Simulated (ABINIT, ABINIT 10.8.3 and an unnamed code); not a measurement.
## CaO2 (I4/mmm): one GW calculation in two programs

At matched settings, how closely do two programs agree for CaO2 (I4/mmm)?

Calculated with ABINIT 10.8.3 and the unnamed code; PBEsol and many-body steps on it, plane waves.

Report form: the programs' logs are mostly left out.

### 1. The starting structure

Symmetry: I4/mmm, No. 139, tetragonal system. Conventional cell: a = 3.280 Å, b = 3.280 Å, c = 6.715 Å, α = 90.00°, β = 90.00°, γ = 90.00°. Nearest to Ca lie 10 O at 2.44 to 2.61 Å. O has 1 O at 1.50 Å and 5 Ca at 2.44 to 2.61 Å nearest. Farther neighbours and most contacts between anions are not listed.

The cell and positions are those that the Materials Project relaxed with its own functionals (PBE, PBE+U or r2SCAN), kept fixed.

### 2. Empty states on the mesh, 4×4×4 mesh, 77 bands

This step: ABINIT 10.8.3; DFT, PBEsol, plane waves, norm-conserving pseudopotentials.

The sums over transitions need many empty states on a uniform mesh; this step solves for them.

Input file run.abi:

```
acell 3*1.0 Angstrom
rprim 
  -1.640122151100 1.640122151100 3.357568460000
  1.640122151100 -1.640122151100 3.357568460000
  1.640122151100 1.640122151100 -3.357568460000
ntypat 2
znucl 20 8
natom 3
typat 1 2 2
xred 
  0.500000000000 0.500000000000 0.000000000000
  0.887950980000 0.887950980000 0.000000000000
  0.112049020000 0.112049020000 0.000000000000
pp_dirpath "pseudos"
pseudos "Ca.upf, O.upf"
ecut 36
ngkpt 4 4 4
nshiftk 1
shiftk 0 0 0
kptopt 1
chksymbreak 0
irdden 1
istwfk *1
nband 77
prtvol 0
optdriver 6
gwr_task "HDIAGO"
paral_kgb 0
occopt 1
indata_prefix "in"
outdata_prefix "out"
tmpdata_prefix "tmp"
```

Started as:

```sh
OMP_NUM_THREADS=1 mpirun -n 4 abinit run.abi > log
```

This step gave:

| Property | Result |
| --- | --- |
| gap | 2.935 eV |
| k of the valence top | 0.5, 0.5, 0.5 |
| k of the conduction bottom | -0.25, -0.25, 0.25 |
| least direct gap | 2.936 eV |
| k points computed | 13 |
| lowest point of the top converged band, above the valence top | 66.9333 eV |

On this mesh the gap is 2.935 eV.

The density comes from a self-consistent run that is not shown.

### 3. Screening, 4×4×4 mesh, 34 bands, screening to 114.3 eV

The RPA dielectric matrix is built and inverted for each q.

This step: RPA screening on PBEsol, plane waves, norm-conserving pseudopotentials.

Changes to run.abi since step 2:

```diff
@@ -21,10 +21,11 @@
 chksymbreak 0
-irdden 1
 istwfk *1
-nband 77
-prtvol 0
-optdriver 6
-gwr_task "HDIAGO"
-paral_kgb 0
 occopt 1
+irdwfk 1
+optdriver 3
+nband 34
+ecuteps 4.2
+inclvkb 2
+awtr 1
+symchi 1
 indata_prefix "in"
```

This step gave:

| Property | Result |
| --- | --- |
| ε∞ with local fields, on this mesh, along the program's q direction | 3.325 |
| the same without local fields | 3.593 |
| plasma frequency | 28.98 eV |
| plane waves in the screening matrix | 105 |

Local fields lower ε∞ by 7 %. On a Γ-centred mesh this coarse the value itself is usually too large, while a short band sum pulls it down.

### 4. ABINIT, norm-conserving, Godby-Needs plasmon pole

The self-energy is evaluated for the states that the input lists, and the levels follow from it, in one-shot runs by the linearised quasiparticle equation.

This step: G0W0 on PBEsol, plane waves, norm-conserving pseudopotentials.

Changes to run.abi since step 3:

```diff
@@ -24,8 +24,19 @@
 irdwfk 1
-optdriver 3
+optdriver 4
 nband 34
+gwcalctyp 0
+ecutsigx 36
+symsigma 1
+nkptgw 3
+kptgw 
+  0.5000000000 0.5000000000 0.5000000000
+  -0.2500000000 -0.2500000000 0.2500000000
+  0.0000000000 0.0000000000 0.0000000000
+bdgw 
+  10 13
+  10 13
+  10 13
 ecuteps 4.2
-inclvkb 2
-awtr 1
-symchi 1
+irdscr 1
+ppmodel 1
 indata_prefix "in"
```

This step gave:

```
G0W0 gap on the points computed              : 5.807 eV
starting gap on the mesh                     : 2.935 eV
k of the valence top                         : 0.5, 0.5, 0.5
k of the conduction bottom                   : 0.5, 0.5, 0.5
Z at the valence top                         : 0.797
Z at the conduction bottom                   : 0.808
least direct G0W0 gap on the computed points : 5.807 eV
```

The gap on the mesh goes from 2.93 eV to 5.81 eV, a correction of +2.87 eV.

### 5. Screening, 4×4×4 mesh, 34 bands, screening to 114.3 eV

This step: RPA screening on PBEsol, plane waves, norm-conserving pseudopotentials.

Changes to run.abi since step 4:

```diff
@@ -24,19 +24,14 @@
 irdwfk 1
-optdriver 4
+optdriver 3
 nband 34
-gwcalctyp 0
-ecutsigx 36
-symsigma 1
-nkptgw 3
-kptgw 
-  0.5000000000 0.5000000000 0.5000000000
-  -0.2500000000 -0.2500000000 0.2500000000
-  0.0000000000 0.0000000000 0.0000000000
-bdgw 
-  10 13
-  10 13
-  10 13
 ecuteps 4.2
-irdscr 1
-ppmodel 1
+inclvkb 2
+awtr 1
+symchi 1
+gwcalctyp 2
+nfreqre 16
+freqremax 40 eV
+nfreqim 8
+spmeth 1
+nomegasf 120
 indata_prefix "in"
```

Numbers from this step:

| Item | Value |
| --- | --- |
| ε∞ with local fields, on this mesh, along the program's q direction | 3.333 |
| the same without local fields | 3.600 |
| plasma frequency | 28.98 eV |
| plane waves in the screening matrix | 105 |

### 6. ABINIT, norm-conserving, contour deformation

This step: G0W0 on PBEsol, plane waves, norm-conserving pseudopotentials.

Changes to run.abi since step 5:

```diff
@@ -24,14 +24,18 @@
 irdwfk 1
-optdriver 3
+optdriver 4
 nband 34
+gwcalctyp 2
+ecutsigx 36
+symsigma 1
+nkptgw 3
+kptgw 
+  0.5000000000 0.5000000000 0.5000000000
+  -0.2500000000 -0.2500000000 0.2500000000
+  0.0000000000 0.0000000000 0.0000000000
+bdgw 
+  10 13
+  10 13
+  10 13
 ecuteps 4.2
-inclvkb 2
-awtr 1
-symchi 1
-gwcalctyp 2
-nfreqre 16
-freqremax 40 eV
-nfreqim 8
-spmeth 1
-nomegasf 120
+irdscr 1
 indata_prefix "in"
```

This step gave:

- G0W0 gap on the points computed: 5.644 eV
- starting gap on the mesh: 2.935 eV
- k of the valence top: 0.5, 0.5, 0.5
- k of the conduction bottom: 0.5, 0.5, 0.5
- Z at the valence top: 0.754
- Z at the conduction bottom: 0.763
- least direct G0W0 gap on the computed points: 5.644 eV

Against G0W0 in ABINIT (4×4×4 mesh, 34 bands, screening to 114.3 eV, Godby-Needs plasmon pole), the gap moves by −0.163 eV.

### 7. The unnamed code, norm-conserving, Godby-Needs plasmon pole

This step: unnamed code; G0W0 on PBEsol, plane waves, norm-conserving pseudopotentials.

Now the one-shot GW correction: screening in the RPA, then the self-energy of the levels asked for.

Input file input.yaml:

```yaml
crystal:
  lattice:
    - [-1.6401221511, 1.6401221511, 3.35756846]
    - [1.6401221511, -1.6401221511, 3.35756846]
    - [1.6401221511, 1.6401221511, -3.35756846]
  atoms:
    - { symbol: Ca, position: [0.5, 0.5, 0.0] }
    - { symbol: O, position: [0.88795098, 0.88795098, 0.0] }
    - { symbol: O, position: [0.11204902, 0.11204902, 0.0] }
kpoints:
  mp_grid: { grid: [4, 4, 4] }
hamiltonian:
  xc: pbesol
  pseudopotentials: { kind: nc, accuracy: standard }
scf:
  occupations: { method: fixed }
gw:
  n_empty_bands: 23
  ecut_chi: 114.29
  qp_bands: [v2, c2]
  qp_kpoints: [[0.5, 0.5, 0.5], [-0.25, -0.25, 0.25], [0.0, 0.0, 0.0]]
  screening: { model: godby_needs }
  pair_densities: pseudo
  plasmon_pole_fit_frequency: 28.9768
basis:
  ecutwfc: 979.61
```

Started as:

```sh
dft run input.yaml --threads 4 --pin off --max-ram 7372MiB --backend cpu --events-out ev --progress --plain --runs-dir out
```

Elapsed: 2.3 s, on 4 threads; peak memory 0.3 GiB; 8.2 s of CPU time.

Numbers from this step:

```
G0W0 gap on the points computed : 5.798 eV
starting gap on the mesh        : 2.934 eV
Z at the valence top            : 0.7930
Z at the conduction bottom      : 0.8055
k of the valence top            : -0.5, -0.5, -0.5
k of the conduction bottom      : -0.5, -0.5, -0.5
gap by the linearised equation  : 5.807 eV
```

Against G0W0 in ABINIT (4×4×4 mesh, 34 bands, screening to 114.3 eV, Godby-Needs plasmon pole), the gap moves by −0.009 eV.

### 8. The unnamed code, PAW, contour deformation

This step: G0W0 on PBEsol, plane waves, PAW.

input.yaml, the sections that differ from step 7:

```yaml
hamiltonian:
  xc: pbesol
gw:
  n_empty_bands: 23
  ecut_chi: 114.29
  qp_bands: [v2, c2]
  qp_kpoints: [[0.5, 0.5, 0.5], [-0.25, -0.25, 0.25], [0.0, 0.0, 0.0]]
  screening: { model: contour_deformation }
# crystal, kpoints, scf: as in step 7
# basis: removed
```

Run time: 1.3 s. Hardware: 4 threads; peak memory 0.26 GiB; 3.8 s of CPU time.

Numbers from this step:

```
G0W0 gap on the points computed : 5.729 eV
starting gap on the mesh        : 3.001 eV
Z at the valence top            : 0.7595
Z at the conduction bottom      : 0.7733
k of the valence top            : -0.5, -0.5, -0.5
k of the conduction bottom      : -0.5, -0.5, -0.5
gap by the linearised equation  : 5.835 eV
```

Against G0W0 in ABINIT (4×4×4 mesh, 34 bands, screening to 114.3 eV, contour deformation), the gap moves by +0.085 eV.

### 9. The unnamed code, norm-conserving, contour deformation

This step: G0W0 on PBEsol, plane waves, norm-conserving pseudopotentials.

Changes to input.yaml since step 8:

```diff
@@ -13,2 +13,3 @@
   xc: pbesol
+  pseudopotentials: { kind: nc, accuracy: standard }
 scf:
@@ -21 +22,4 @@
   screening: { model: contour_deformation }
+  pair_densities: pseudo
+basis:
+  ecutwfc: 979.61
```

Elapsed: 2.3 s, on 4 threads; peak memory 0.3 GiB; 8.2 s of CPU time.

Numbers from this step:

```yaml
g0w0_gap_on_the_points_computed: 5.597 eV
starting_gap_on_the_mesh: 2.934 eV
k_of_the_valence_top: -0.5, -0.5, -0.5
k_of_the_conduction_bottom: -0.5, -0.5, -0.5
gap_by_the_linearised_equation: 5.693 eV
```

Against G0W0 in ABINIT (4×4×4 mesh, 34 bands, screening to 114.3 eV, contour deformation), the gap moves by −0.047 eV.

### 10. The runs together

Times are wall times on the hardware named with each run, good to a factor of about two.

```
                                              run   mesh  bands  screening cutoff (eV)  DFT gap (eV)  gap on the mesh (eV)  direct (eV)  ε∞ used     time
ABINIT, norm-conserving, Godby-Needs plasmon pole  4×4×4     34                  114.3         2.935                 5.807        5.807     3.33        -
     ABINIT, norm-conserving, contour deformation  4×4×4     34                  114.3         2.935                 5.644        5.644     3.33        -
unnamed code, norm-conserving, Godby-Needs plasmon pole  4×4×4     34                 114.29         2.934                 5.798            -     3.40    2.3 s
                unnamed, PAW, contour deformation  4×4×4     34                 114.29         3.001                 5.729            -     3.40    1.3 s
    unnamed, norm-conserving, contour deformation  4×4×4     34                 114.29         2.934                 5.597            -     3.40    2.3 s
```

### 11. Outcome

* ABINIT, norm-conserving, Godby-Needs plasmon pole: 5.807 eV
* ABINIT, norm-conserving, contour deformation: 5.644 eV
* the unnamed code, norm-conserving, Godby-Needs plasmon pole: 5.798 eV
* the unnamed code, PAW, contour deformation: 5.729 eV
* the unnamed code, norm-conserving, contour deformation: 5.597 eV
* known limits: not at the basis limit; coarse k mesh

unnamed code, norm-conserving, Godby-Needs plasmon pole lies −0.009 eV from ABINIT, norm-conserving, Godby-Needs plasmon pole; the starts differ by −0.001 eV and the shifts by −0.009 eV. The unnamed code solves the quasiparticle equation for its root while ABINIT linearises it; linearised, the unnamed code gives 5.807 eV, +0.000 eV from ABINIT. The unnamed code, PAW, contour deformation lies +0.085 eV from ABINIT, norm-conserving, contour deformation; the starts differ by +0.066 eV and the shifts by +0.019 eV. The unnamed code solves the quasiparticle equation for its root while ABINIT linearises it; linearised, the unnamed code gives 5.835 eV, +0.191 eV from ABINIT. The unnamed code, norm-conserving, contour deformation lies −0.047 eV from ABINIT, norm-conserving, contour deformation; the starts differ by −0.001 eV and the shifts by −0.046 eV. The unnamed code solves the quasiparticle equation for its root while ABINIT linearises it; linearised, the unnamed code gives 5.693 eV, +0.049 eV from ABINIT. Rows with PAW differ in potentials and in the treatment of core-valence exchange; only pairs with norm-conserving files and the same frequency model test the programs themselves. The unnamed code builds its density on the GW mesh itself and its time holds the whole chain; ABINIT read a density from a denser mesh. Bands and cutoff are finite, so the gap is not at the basis limit. The miss can reach some tenths of an eV and take either sign; the mesh is an error of its own. In the G0W0 runs levels were corrected at 3 k points alone, so a gap called «on the mesh» is the least over those, and an edge elsewhere would be missed. A denser mesh or path gives a starting gap of 2.76 eV: the GW mesh misses a band edge, so its gaps are not the fundamental one. The 4×4×4 mesh is coarse for this cell (its supercell is 16 Å along the shortest edge). The RPA ε∞ on it, from the PBEsol start, is 3.32 and 3.58; such meshes misread the long-range screening, most where the gap is narrow. The program marks a band-edge row as in doubt, so the gap is less sure than its digits.

[Paths, hosts, dates, memory and timing lines, banners, echoed tables and standing remarks are left out of the program output.]

[Logs are printed without paths, hosts, clocks, repeated set-up lines and the standing remarks that a program may print on its own settings, such as how far it seeks lower states.]

[Runs of the session that timed out or met a known fault of the program may be left out.]

[Hosts, paths, dates, database ids (printed as entryN), source tags and the programs' standing remarks are cut or masked in the printed files.]

[G0W0 gaps are taken among the corrected bands and points alone; a level outside them can change the order at an edge.]

[Where the unnamed code stands beside ABINIT at settings called matched, ABINIT's density can come from a denser mesh and the files from another edition; pairs whose starting gaps differed by over 0.03 eV were left out, so agreement reads better than it is.]
